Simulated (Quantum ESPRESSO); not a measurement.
# TiSe2 (P-3m1): phonons by level of theory

Wanted: the same phonon run on TiSe2 (P-3m1) at several levels.

Program: Quantum ESPRESSO 7.5. Level of theory: DFT LDA, scalar-relativistic, plane waves, GBRV ultrasoft pseudopotentials. Results are calculated unless marked as measured.

## (1) Set-up

The structure is trigonal, space group P-3m1 (No. 164). The conventional cell has a = 3.536 Å, b = 3.536 Å, c = 6.004 Å, α = 90.00°, β = 90.00°, γ = 120.00°. Nearest to Ti lie 6 Se at 2.55 Å. Se has 3 Ti at 2.55 Å nearest. Farther neighbours and most contacts between anions are not listed.

## (2) A first look

Before anything dear is run, a loose run with smearing shows whether this is a metal and how far the cell is from rest.

probe.in reads:

```
 &control
    calculation='scf',
    prefix='x',
    outdir='./tmp',
    pseudo_dir='./pseudo',
    tprnfor=.true.,
    tstress=.true.,
    verbosity='high',
 /
 &system
    ibrav=4,
    celldm(1)=6.68207158,
    celldm(3)=1.6979638,
    nat=3,
    ntyp=2,
    ecutwfc=40.0,
    ecutrho=240.0,
    occupations='smearing',
    smearing='gaussian',
    degauss=0.01,
 /
 &electrons
    conv_thr=1.0d-07,
    mixing_beta=0.7,
    electron_maxstep=100,
 /
ATOMIC_SPECIES
 Ti     47.8670  Ti.upf
 Se     78.9710  Se.upf
ATOMIC_POSITIONS crystal
 Ti     0.000000000   0.000000000   0.000000000
 Se     0.333333330   0.666666670   0.255200000
 Se     0.666666670   0.333333330   0.744800000
K_POINTS automatic
 6 6 4 0 0 0
```

Started as:

```bash
> OMP_NUM_THREADS=1 mpirun -n 4 pw.x -nk 4 -in probe.in > probe.out
```

Output:

```text
[banners, grids, parts of the stress and lines that vanish by symmetry left out]
Program PWSCF v.7.5
     bravais-lattice index     =            4
     lattice parameter (alat)  =       6.6821  a.u.
[...]
kinetic-energy cutoff     =      40.0000  Ry
     charge density cutoff     =     240.0000  Ry
     scf convergence threshold =      1.0E-07
[...]
Exchange-correlation= SLA  PZ   NOGX NOGC
                           (   1   1   0   0   0   0   0)
[...]
12 Sym. Ops., with inversion, found
[...]
(     0          1          0      )
                  (     0          0          1      )
[...]
(  0.0000000  1.0000000  0.0000000 )
                  (  0.0000000  0.0000000  1.0000000 )
[...]
(    -1         -1          0      )
                  (     0          0         -1      )
[...]
(    -1          0          0      )
                  (     0          0          1      )
[...]
( -0.8660254 -0.5000000  0.0000000 )
                  (  0.0000000  0.0000000  1.0000000 )
[...]
number of k points=    24  Gaussian smearing, width (Ry)=  0.0100
[...]
End of self-consistent calculation
[...]
the Fermi energy is     7.5708 ev
!    total energy              =    -205.86631362 Ry
[...]
convergence has been achieved in   9 iterations
[...]
atom    1 type  1   force =     0.00000000    0.00000000    0.00000000
     atom    2 type  2   force =    -0.00000000   -0.00000000   -0.00946595
     atom    3 type  2   force =     0.00000000    0.00000000    0.00946595
[...]
Total force =     0.013387     Total SCF correction =     0.000022
[...]
total   stress  (Ry/bohr**3)                   (kbar)     P=      -47.73
[...]
XML data file, charge density, pseudopotentials, collected wavefunctions

   JOB DONE.
```

Run time: 4.7 s. Hardware: 4 MPI ranks of Arm Neoverse V2, shared host; 18 s of CPU time.

Numbers from this step:

```
volume per atom   : 21.67 Å³
pressure          : -4.773 GPa
gap on the k-mesh : 0 eV
```

No gap opens on this mesh, so smearing is kept; the start stands at -4.8 GPa.

## (3) Relaxation

The relaxation runs at a cutoff a fifth above that of the response, since stress converges more slowly with the basis than frequencies do. Forces and stress are brought to rest with tight thresholds.

relax.in reads:

```
 &control
    calculation='vc-relax',
    prefix='x',
    outdir='./tmp',
    pseudo_dir='./pseudo',
    tprnfor=.true.,
    tstress=.true.,
    forc_conv_thr=2.0d-05,
    etot_conv_thr=1.0d-07,
    nstep=40,
 /
 &system
    ibrav=4,
    celldm(1)=6.68207158,
    celldm(3)=1.6979638,
    nat=3,
    ntyp=2,
    ecutwfc=48,
    ecutrho=288.0,
    occupations='smearing',
    smearing='mv',
    degauss=0.02,
 /
 &electrons
    conv_thr=1.0d-11,
    mixing_beta=0.7,
    electron_maxstep=100,
 /
 &ions
 /
 &cell
    press_conv_thr=0.2,
 /
ATOMIC_SPECIES
 Ti     47.8670  Ti.upf
 Se     78.9710  Se.upf
ATOMIC_POSITIONS crystal
 Ti     0.000000000   0.000000000   0.000000000
 Se     0.333333330   0.666666670   0.255200000
 Se     0.666666670   0.333333330   0.744800000
K_POINTS automatic
 9 9 4 0 0 0
```

Started as:

```bash
> OMP_NUM_THREADS=1 mpirun -n 4 pw.x -nk 4 -in relax.in > relax.out
```

Output:

```text
[banners, grids, parts of the stress and lines that vanish by symmetry left out]
[banner, memory and clock lines left out]
Program PWSCF v.7.5

[...]
kinetic-energy cutoff     =      48.0000  Ry
     charge density cutoff     =     288.0000  Ry
     scf convergence threshold =      1.0E-11
[...]
energy convergence thresh.=      1.0E-07
     force convergence thresh. =      2.0E-05
     press convergence thresh. =      2.0E-01
     Exchange-correlation= SLA  PZ   NOGX NOGC
                           (   1   1   0   0   0   0   0)
[...]
12 Sym. Ops., with inversion, found
[...]
number of k points=    43  Marzari-Vanderbilt smearing, width (Ry)=  0.0200
[...]
End of self-consistent calculation
[...]
the Fermi energy is     7.5568 ev
!    total energy              =    -205.86734881 Ry
[...]
convergence has been achieved in  11 iterations
[...]
atom    1 type  1   force =     0.00000000    0.00000000    0.00000000
     atom    2 type  2   force =     0.00000000    0.00000000   -0.01044858
     atom    3 type  2   force =     0.00000000    0.00000000    0.01044858
     Total force =     0.014777     Total SCF correction =     0.000003
[...]
total   stress  (Ry/bohr**3)                   (kbar)     P=      -47.38
[...]
number of bfgs steps    =   0
[...]
CELL_PARAMETERS (alat=  6.68207158)
[...]
ATOMIC_POSITIONS (crystal)
Ti               0.0000000000        0.0000000000        0.0000000000
Se               0.3333333300        0.6666666700        0.2542790892
Se               0.6666666700        0.3333333300        0.7457209108
[...]
New effective cutoffs (rho, wfc):  292.97   48.82
[...]
End of self-consistent calculation
[...]
the Fermi energy is     7.8787 ev
!    total energy              =    -205.87009311 Ry
[...]
convergence has been achieved in   8 iterations
[...]
atom    1 type  1   force =     0.00000000   -0.00000000    0.00000000
     atom    2 type  2   force =    -0.00000000   -0.00000000    0.00093102
     atom    3 type  2   force =    -0.00000000   -0.00000000   -0.00093102
     Total force =     0.001317     Total SCF correction =     0.000007
[...]
total   stress  (Ry/bohr**3)                   (kbar)     P=      -25.50
[...]
number of bfgs steps    =   1
[...]
CELL_PARAMETERS (alat=  6.68207158)
[...]
ATOMIC_POSITIONS (crystal)
Ti               0.0000000000       -0.0000000000        0.0000000000
[...]
New effective cutoffs (rho, wfc):  299.32   49.88
[...]
End of self-consistent calculation
[...]
the Fermi energy is     8.2593 ev
!    total energy              =    -205.87125145 Ry
[...]
convergence has been achieved in   8 iterations
[...]
atom    1 type  1   force =     0.00000000    0.00000000    0.00000000
     atom    2 type  2   force =     0.00000000   -0.00000000    0.01180333
     atom    3 type  2   force =    -0.00000000    0.00000000   -0.01180333
     Total force =     0.016692     Total SCF correction =     0.000000
[...]
total   stress  (Ry/bohr**3)                   (kbar)     P=       -0.78
[...]
number of bfgs steps    =   2
[...]
CELL_PARAMETERS (alat=  6.68207158)
[...]
ATOMIC_POSITIONS (crystal)
[...]
New effective cutoffs (rho, wfc):  300.82   50.13
[...]
total   stress  (Ry/bohr**3)                   (kbar)     P=       -0.77
[...]
number of bfgs steps    =   9
[...]
the Fermi energy is     8.8097 ev
!    total energy              =    -205.87270924 Ry
[...]
convergence has been achieved in  10 iterations
[...]
Total force =     0.000767     Total SCF correction =     0.000001
[...]
total   stress  (Ry/bohr**3)                   (kbar)     P=       -0.44
[...]
number of bfgs steps    =  10
[...]
the Fermi energy is     8.8579 ev
!    total energy              =    -205.87274993 Ry
[...]
convergence has been achieved in  10 iterations
[...]
Total force =     0.000332     Total SCF correction =     0.000003
[...]
total   stress  (Ry/bohr**3)                   (kbar)     P=        0.05
[...]
number of bfgs steps    =  11
[...]
New effective cutoffs (rho, wfc):  309.62   51.80
[...]
the Fermi energy is     8.8471 ev
!    total energy              =    -205.87275136 Ry
[...]
convergence has been achieved in   7 iterations
[...]
atom    2 type  2   force =     0.00000000    0.00000000   -0.00010371
     atom    3 type  2   force =    -0.00000000    0.00000000    0.00010371
     Total force =     0.000147     Total SCF correction =     0.000002
[...]
total   stress  (Ry/bohr**3)                   (kbar)     P=       -0.06
[...]
number of bfgs steps    =  12
[...]
CELL_PARAMETERS (alat=  6.68207158)
[...]
ATOMIC_POSITIONS (crystal)
[...]
New effective cutoffs (rho, wfc):  309.59   51.80
[...]
End of self-consistent calculation
[...]
the Fermi energy is     8.8455 ev
!    total energy              =    -205.87275141 Ry
[...]
convergence has been achieved in   6 iterations
[...]
atom    1 type  1   force =     0.00000000    0.00000000    0.00000000
     atom    2 type  2   force =     0.00000000    0.00000000   -0.00001917
     atom    3 type  2   force =    -0.00000000   -0.00000000    0.00001917
     Total force =     0.000027     Total SCF correction =     0.000001
[...]
total   stress  (Ry/bohr**3)                   (kbar)     P=       -0.02
[...]
bfgs converged in  14 scf cycles and  13 bfgs steps
[...]
End of BFGS Geometry Optimization
     Final enthalpy           =    -205.8727514074 Ry
     File ./tmp/x.bfgs deleted, as requested
[...]
CELL_PARAMETERS (alat=  6.68207158)
[...]
ATOMIC_POSITIONS (crystal)
[...]
Se               0.3333333300        0.6666666700        0.2658931842
Se               0.6666666700        0.3333333300        0.7341068158
[...]
Final scf calculation at the relaxed structure.
[...]
kinetic-energy cutoff     =      48.0000  Ry
     charge density cutoff     =     288.0000  Ry
     scf convergence threshold =      5.2E-13
[...]
press convergence thresh. =      2.0E-01
     Exchange-correlation= SLA  PZ   NOGX NOGC
                           (   1   1   0   0   0   0   0)
[...]
12 Sym. Ops., with inversion, found
[...]
number of k points=    43  Marzari-Vanderbilt smearing, width (Ry)=  0.0200
[...]
c_bands:  1 eigenvalues not converged
[...]
End of self-consistent calculation
[...]
the Fermi energy is     8.8455 ev
!    total energy              =    -205.87274214 Ry
[...]
convergence has been achieved in  13 iterations
[...]
atom    1 type  1   force =     0.00000000   -0.00000000   -0.00000000
     atom    2 type  2   force =    -0.00000000    0.00000000   -0.00001789
     atom    3 type  2   force =     0.00000000   -0.00000000    0.00001789
     Total force =     0.000025     Total SCF correction =     0.000000
[...]
total   stress  (Ry/bohr**3)                   (kbar)     P=       -0.01
[...]
XML data file, charge density, pseudopotentials, collected wavefunctions
```

Run time: 2.1 min. Hardware: 4 MPI ranks; 8.4 min of CPU time.

Step by step:

| step | energy less that of the first step (eV) | largest force (eV/Å) | pressure (GPa) | volume (Å³) |
| --- | --- | --- | --- | --- |
| 1 | 0.0000 | 0.2686 | -4.74 | 65.01 |
| 2 | -0.0373 | 0.0239 | -2.55 | 63.45 |
| 3 | -0.0531 | 0.3035 | -0.08 | 61.69 |
| 4 | -0.0570 | 0.2818 | 0.08 | 61.35 |
| 5 | -0.0615 | 0.2238 | 0.07 | 61.02 |
| 6 | -0.0660 | 0.1351 | 0.02 | 60.56 |
| 7 | -0.0688 | 0.0161 | -0.06 | 59.93 |
| 8 | -0.0696 | 0.0031 | -0.08 | 59.79 |
| 9 | -0.0705 | 0.0112 | -0.09 | 59.69 |
| 10 | -0.0717 | 0.0149 | -0.08 | 59.56 |
| 11 | -0.0729 | 0.0139 | -0.04 | 59.39 |
| 12 | -0.0735 | 0.0060 | 0.01 | 59.22 |
| 13 | -0.0735 | 0.0027 | -0.01 | 59.26 |
| 14 | -0.0735 | 0.0005 | 0.00 | 59.27 |
| 15 | -0.0734 | 0.0005 | 0.00 | 59.27 |

```csv
"conventional cell, symmetrised",before,after,change
a (Å),3.536,3.441,-2.7 %
b (Å),3.536,3.441,-2.7 %
c (Å),6.004,5.778,-3.8 %
volume (Å³/atom),21.67,19.76,-8.8 %
```

The atoms that moved most (Å, as changes of fractional coordinates times the final cell):

| atom | dx | dy | dz | length |
| --- | --- | --- | --- | --- |
| Se3 | 0.000 | 0.000 | -0.062 | 0.062 |
| Se2 | 0.000 | 0.000 | 0.062 | 0.062 |

The relaxed structure:

```cif
data_structure
_symmetry_space_group_name_H-M 'P 1'
_symmetry_Int_Tables_number 1
_cell_length_a 3.4415
_cell_length_b 3.4415
_cell_length_c 5.7781
_cell_angle_alpha 90.000
_cell_angle_beta 90.000
_cell_angle_gamma 120.000
_cell_volume 59.27
loop_
_atom_site_label
_atom_site_type_symbol
_atom_site_fract_x
_atom_site_fract_y
_atom_site_fract_z
_atom_site_occupancy
Ti1 Ti 0.00000 0.00000 0.00000 1
Se2 Se 0.33333 0.66667 0.26589 1
Se3 Se 0.66667 0.33333 0.73411 1
```

The last row of the table of steps is pw.x's closing run on a basis chosen anew for the final cell, so its energy can jump.

This step gave:

```yaml
volume_per_atom: 19.76 Å³
pressure: -6.67e-4 GPa
```

The volume changes by -8.8 % from the cell with which this run began.

## (4) Ground state

Perturbation theory inherits every error of the wavefunctions, so the threshold is set near the limit of the arithmetic. Smearing stays on, as the first look found no gap above 0.3 eV.

scf.in reads:

```
 &control
    calculation='scf',
    prefix='x',
    outdir='./tmp',
    pseudo_dir='./pseudo',
    tprnfor=.true.,
    tstress=.true.,
 /
 &system
    ibrav=4,
    celldm(1)=6.50342641,
    celldm(3)=1.67895377,
    nat=3,
    ntyp=2,
    ecutwfc=40.0,
    ecutrho=240.0,
    occupations='smearing',
    smearing='mv',
    degauss=0.02,
 /
 &electrons
    conv_thr=1.0d-12,
    mixing_beta=0.7,
    electron_maxstep=100,
 /
ATOMIC_SPECIES
 Ti     47.8670  Ti.upf
 Se     78.9710  Se.upf
ATOMIC_POSITIONS crystal
 Ti     0.000000000   0.000000000   0.000000000
 Se     0.333333333   0.666666667   0.265893184
 Se     0.666666667   0.333333333   0.734106816
K_POINTS automatic
 9 9 4 0 0 0
```

Started as:

```bash
> OMP_NUM_THREADS=1 mpirun -n 4 pw.x -nk 4 -in scf.in > scf.out
```

Output:

```text
[banners, grids, parts of the stress and lines that vanish by symmetry left out]
[banner, memory and clock lines left out]
Program PWSCF v.7.5

[...]
kinetic-energy cutoff     =      40.0000  Ry
     charge density cutoff     =     240.0000  Ry
     scf convergence threshold =      1.0E-12
[...]
Exchange-correlation= SLA  PZ   NOGX NOGC
                           (   1   1   0   0   0   0   0)
[...]
12 Sym. Ops., with inversion, found
[...]
number of k points=    43  Marzari-Vanderbilt smearing, width (Ry)=  0.0200
[...]
End of self-consistent calculation
[...]
the Fermi energy is     8.8457 ev
!    total energy              =    -205.87258094 Ry
[...]
convergence has been achieved in  12 iterations
[...]
atom    1 type  1   force =     0.00000000    0.00000000    0.00000000
     atom    2 type  2   force =    -0.00000000   -0.00000000    0.00002251
     atom    3 type  2   force =     0.00000000   -0.00000000   -0.00002251
     Total force =     0.000032     Total SCF correction =     0.000000
[...]
total   stress  (Ry/bohr**3)                   (kbar)     P=       -0.40
[...]
XML data file, charge density, pseudopotentials, collected wavefunctions
```

Elapsed: 9.4 s, on 4 MPI ranks; 37 s of CPU time.

Numbers from this step:

* pressure: -0.03967 GPa

The cell stands at -0.040 GPa, close enough for phonons.

[end of part 1 of 4]

[Host names and launcher messages were left out of these logs when they were recorded.]

[Logs are printed without paths, hosts, clocks, repeated set-up lines and the standing remarks that a program may print on its own settings, such as how far it seeks lower states.]

[Hosts, paths, dates, database ids (printed as entryN), source tags and the programs' standing remarks are cut or masked in the printed files.]
